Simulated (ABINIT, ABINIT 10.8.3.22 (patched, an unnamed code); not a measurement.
# InP (F-43m): G0W0 with ABINIT, start to end

How does a plane-wave GW calculation on InP (F-43m) run from the first input to the gap?

Program: ABINIT 10.8.3.22 (patched build). Level of theory: PBE and many-body steps on it, plane waves. Results are calculated unless marked as measured.

The database entry behind the starting cell differs from later determinations by our own check (0.1 to 0.3 % short, probably kX units), so it need not match the best structure at ambient conditions.

### 1. The structure

Symmetry: F-43m, No. 216, cubic system. The conventional cell has a = 5.861 Å, b = 5.861 Å, c = 5.861 Å, α = 90.00°, β = 90.00°, γ = 90.00°. In has 4 P at 2.54 Å nearest. Nearest to P lie 4 In at 2.54 Å. Farther neighbours are not listed.

The cell and positions come from the Crystallography Open Database and are kept as given unless a step says otherwise.

### 2. Ground state

This step: ABINIT 10.8.3.22 (patched build); DFT, PBE, plane waves, norm-conserving pseudopotentials.

The ground-state density comes first.

File run.abi:

```
acell 3*1.0 Angstrom
rprim 
  -0.000000000000 2.930500000000 2.930500000000
  2.930500000000 -0.000000000000 2.930500000000
  2.930500000000 2.930500000000 -0.000000000000
ntypat 2
znucl 49 15
natom 2
typat 1 2
xred 
  0.000000000000 0.000000000000 0.000000000000
  0.250000000000 0.250000000000 0.250000000000
pp_dirpath "pseudos"
pseudos "In.upf, P.upf"
ecut 31
ngkpt 6 6 6
nshiftk 1
shiftk 0 0 0
kptopt 1
chksymbreak 0
nband 14
occopt 1
tolvrs 1e-10
nstep 60
prtwf 0
optforces 0
optstress 0
indata_prefix "in"
outdata_prefix "out"
tmpdata_prefix "tmp"
```

On the command line:

```console
> abinit run.abi > log
```

Numbers of over 12 decimals in the logs are rounded to 6 here.

The program printed:

```text
.Version 10.8.3.22 of ABINIT. v10.8.2 released Aug 2026.

 Symmetries : space group F-4 3 m (#216); Bravais cF (face-center cubic)
================================================================================
 Values of the parameters that define the memory need of the present run
     intxc =       0    ionmov =       0      iscf =       7    lmnmax =       6
     lnmax =       6     mgfft =      40  mpssoang =       3    mqgrid =    3001
     natom =       2  nloc_mem =       1    nspden =       1   nspinor =       1
    nsppol =       1      nsym =      24    n1xccc =    2501    ntypat =       2
    occopt =       1   xclevel =       2
-    mband =          14        mffmem =           1         mkmem =          16
       mpw =        2822          nfft =       64000          nkpt =          16
================================================================================
  Rough estimation (10% accuracy) of disk space for files :
================================================================================

--------------------------------------------------------------------------------
------------- Echo of variables that govern the present computation ------------
--------------------------------------------------------------------------------
 -outvars: echo values of preprocessed input variables --------
            acell      1.8897261259E+00  1.8897261259E+00  1.8897261259E+00 Bohr

      chksymbreak           0
             ecut      3.10000000E+01 Hartree
-          fftalg         112

              ixc     -101130
              kpt      0.00000000E+00  0.00000000E+00  0.00000000E+00
                       1.66666667E-01  0.00000000E+00  0.00000000E+00
                       3.33333333E-01  0.00000000E+00  0.00000000E+00
                       5.00000000E-01  0.00000000E+00  0.00000000E+00
                       1.66666667E-01  1.66666667E-01  0.00000000E+00
                       3.33333333E-01  1.66666667E-01  0.00000000E+00
                       5.00000000E-01  1.66666667E-01  0.00000000E+00
                      -3.33333333E-01  1.66666667E-01  0.00000000E+00
                      -1.66666667E-01  1.66666667E-01  0.00000000E+00
   [... 5 further rows ...]
                      -3.33333333E-01  3.33333333E-01  1.66666667E-01
                      -3.33333333E-01  5.00000000E-01  1.66666667E-01
         kptrlatt        6    0    0      0    6    0      0    0    6
          kptrlen      4.69901511E+01
P           mkmem          16
            natom           2
            nband          14
            ngfft          40      40      40
             nkpt          16
            nstep          60
             nsym          24
           ntypat           2
              occ      2.000000  2.000000  2.000000  2.000000  2.000000  2.000000
                       2.000000  2.000000  2.000000  0.000000  0.000000  0.000000
                       0.000000  0.000000
        optforces           0
        optstress           0
            prtwf           0
            rprim     -0.0000000000E+00  2.9305000000E+00  2.9305000000E+00
[...]
spgroup         216

           tolvrs      1.00000000E-10

             xred      0.0000000000E+00  0.0000000000E+00  0.0000000000E+00
[...]
znucl       49.00000   15.00000

================================================================================

 chkinp: Checking input parameters for consistency.

================================================================================
== DATASET  1 ==================================================================
-   mpi_nproc: 1, omp_nthreads: -1 (-1 if OMP is not activated)

--- !DatasetInfo
iteration_state: {dtset: 1, }
dimensions: {natom: 2, nkpt: 16, mband: 14, nsppol: 1, nspinor: 1, nspden: 1, mpw: 2822, }
cutoff_energies: {ecut:  31.0, pawecutdg:  -1.0, }
electrons: {nelect:   1.80000000E+01, charge:   0.00000000E+00, occopt:   1.00000000E+00, tsmear:   1.00000000E-02, }

 Real(R)+Recip(G) space primitive vectors, cartesian coordinates (Bohr,Bohr^-1):
 R(1)=  0.0000000  5.5378424  5.5378424  G(1)= -0.0902879  0.0902879  0.0902879
 R(2)=  5.5378424  0.0000000  5.5378424  G(2)=  0.0902879 -0.0902879  0.0902879
 R(3)=  5.5378424  5.5378424  0.0000000  G(3)=  0.0902879  0.0902879 -0.0902879
 Unit cell volume ucvol=  3.3966576E+02 bohr^3
 Angles (23,13,12)=  6.00000000E+01  6.00000000E+01  6.00000000E+01 degrees

 getcut: wavevector=  0.0000  0.0000  0.0000  ngfft=  40  40  40
         ecut(hartree)=     31.000   => boxcut(ratio)=   2.03779

--- Pseudopotential description ------------------------------------------------
- In Generated using ONCVPSP code by D. R. Hamann
- 49.00000  13.00000  171031                  znucl, zion, pspdat
12 -101130 2 -1 1964                          pspcod,pspxc,lmax,lloc,mmax
     nproj     2     2     2
  pspatm : epsatm=   25.32675051
         --- l  ekb(1:nproj) -->
[...]
pspatm: atomic psp has been read  and splines computed

- P Generated using ONCVPSP code by D. R. Hamann
- 15.00000   5.00000  171031                  znucl, zion, pspdat
12 -101130 2 -1 1298                          pspcod,pspxc,lmax,lloc,mmax
     nproj     2     2     2
  pspatm : epsatm=    8.05910421
         --- l  ekb(1:nproj) -->
[...]
2   -3.154982   -0.827415
 pspatm: atomic psp has been read  and splines computed

   6.00945385E+02                                ecore*ucvol(ha*bohr**3)
--------------------------------------------------------------------------------

_setup2: Arith. and geom. avg. npw (full set) are    2798.199    2798.174

================================================================================

--- !BeginCycle
iteration_state: {dtset: 1, }
solver: {iscf: 7, nstep: 60, nline: 4, wfoptalg: 0, }
tolerances: {tolvrs: 1.00E-10, }

     iter   Etot(hartree)      deltaE(h)  residm     vres2
 ETOT  1  -72.812342904482    -7.281E+01 5.223E-01 1.830E+02
 ETOT  2  -73.384043401442    -5.717E-01 5.300E-02 5.271E+01
 ETOT  3  -73.392753704527    -8.710E-03 4.744E-03 1.639E+00
 ETOT  4  -73.392905714223    -1.520E-04 1.546E-03 2.012E-01
 ETOT  5  -73.392918610892    -1.290E-05 3.180E-04 1.624E-02
 ETOT  6  -73.392921040799    -2.430E-06 2.199E-04 2.341E-03
 ETOT  7  -73.392921388655    -3.479E-07 1.342E-04 1.854E-05
 ETOT  8  -73.392921392601    -3.946E-09 1.690E-04 2.478E-07
 ETOT  9  -73.392921392677    -7.638E-11 1.097E-04 1.132E-07
 ETOT 10  -73.392921392695    -1.812E-11 1.218E-04 2.161E-09
 ETOT 11  -73.392921392694     1.123E-12 7.590E-05 9.080E-11

 At SCF step   11       vres2   =  9.08E-11 < tolvrs=  1.00E-10 =>converged.

--- !ResultsGS
iteration_state: {dtset: 1, }
comment   : Summary of ground state results
lattice_vectors:
- [ -0.0000000,   5.5378424,   5.5378424, ]
- [  5.5378424,  -0.0000000,   5.5378424, ]
- [  5.5378424,   5.5378424,  -0.0000000, ]
lattice_lengths: [   7.83169,    7.83169,    7.83169, ]
lattice_angles: [ 60.000,  60.000,  60.000, ] # degrees, (23, 13, 12)
lattice_volume:   3.3966576E+02
convergence: {deltae:  1.123E-12, res2:  9.080E-11, residm:  7.590E-05, diffor:  0.000E+00, }
etotal    :  -7.33929214E+01
entropy   :   0.00000000E+00
fermie    :   1.64403255E-01
cartesian_stress_tensor: null
pressure_GPa: null
xred      :
- [  0.0000E+00,   0.0000E+00,   0.0000E+00, In]
- [  2.5000E-01,   2.5000E-01,   2.5000E-01,  P]
cartesian_forces: null
force_length_stats: {min: null, max: null, mean: null, }

 Integrated electronic density in atomic spheres:
 ------------------------------------------------
 Atom  Sphere_radius  Integrated_density
    1        2.00000          9.92062456
    2        2.00000          2.78261815
================================================================================

 ----iterations are completed or convergence reached----

 Mean square residual over all n,k,spin=   34.505E-08; max=  75.905E-06
 reduced coordinates (array xred) for    2 atoms
       0.000000000000      0.000000000000      0.000000000000
       0.250000000000      0.250000000000      0.250000000000
 rms dE/dt=  0.0000E+00; max dE/dt=  0.0000E+00; dE/dt below (all hartree)
    1       0.000000000000      0.000000000000      0.000000000000
    2       0.000000000000      0.000000000000      0.000000000000

 cartesian coordinates (angstrom) at end:
    1      0.000000     0.000000     0.000000
    2      1.465250     1.465250     1.465250
 length scales=  1.889726125908  1.889726125908  1.889726125908 bohr
              =  1.000000000000  1.000000000000  1.000000000000 angstroms
 prteigrs : about to open file out_EIG
 Fermi (or HOMO) energy (hartree) =   0.16440   Average Vxc (hartree)=  -0.34602
 Eigenvalues (hartree) for nkpt=  16  k points:
 kpt#   1, nband= 14, wtk=  0.00463, kpt=  0.0000  0.0000  0.0000 (reduced coord)
  -0.35918   -0.35918   -0.35918   -0.35371   -0.35371   -0.25890    0.16440    0.16440
   0.16440    0.19047    0.31464    0.31464    0.31464    0.47994
 prteigrs : prtvol=0 or 1, do not print more k-points.

--- !EnergyTerms
iteration_state     : {dtset: 1, }
comment             : Components of total free energy in Hartree
kinetic             :  4.44208292972559E+01
hartree             :  1.84137485604748E+01
xc                  : -2.21161425472468E+01
Ewald energy        : -4.48602020677458E+01
psp_core            :  1.76922565987534E+00
local_psp           : -5.72045014625097E+01
non_local_psp       : -1.38158788327978E+01
total_energy        : -7.33929213926940E+01
total_energy_eV     : -1.99712313173752E+03
band_energy         : -3.60621700487053E+00

== END DATASET(S) ==============================================================
================================================================================

 -outvars: echo values of variables after computation  --------
           etotal     -7.3392921393E+01
            nband          14
             nkpt          16
          spgroup         216
 [... the other variables as echoed above ...]

 Calculation completed.
```

The job ended after 21 s (1 MPI rank of Arm Neoverse V1, shared host; peak memory 0.08 GiB).

This step gave:

```
total energy               : -1997.1231 eV
gap                        : 0.7094 eV
k of the valence top       : 0, 0, 0
k of the conduction bottom : 0, 0, 0
least direct gap           : 0.7094 eV
```

The gap is direct, at Γ.

(Part 1 of 3 ends here.)

[Paths, hosts, dates, memory and timing lines, banners, echoed tables and standing remarks are left out of the program output.]

[Logs are printed without paths, hosts, clocks, repeated set-up lines and the standing remarks that a program may print on its own settings, such as how far it seeks lower states.]

[Runs of the session that timed out or met a known fault of the program may be left out.]

[Hosts, paths, dates, database ids (printed as entryN), source tags and the programs' standing remarks are cut or masked in the printed files.]

[G0W0 gaps are taken among the corrected bands and points alone; a level outside them can change the order at an edge.]

[Where the unnamed code stands beside ABINIT at settings called matched, ABINIT's density can come from a denser mesh and the files from another edition; pairs whose starting gaps differed by over 0.03 eV were left out, so agreement reads better than it is.]
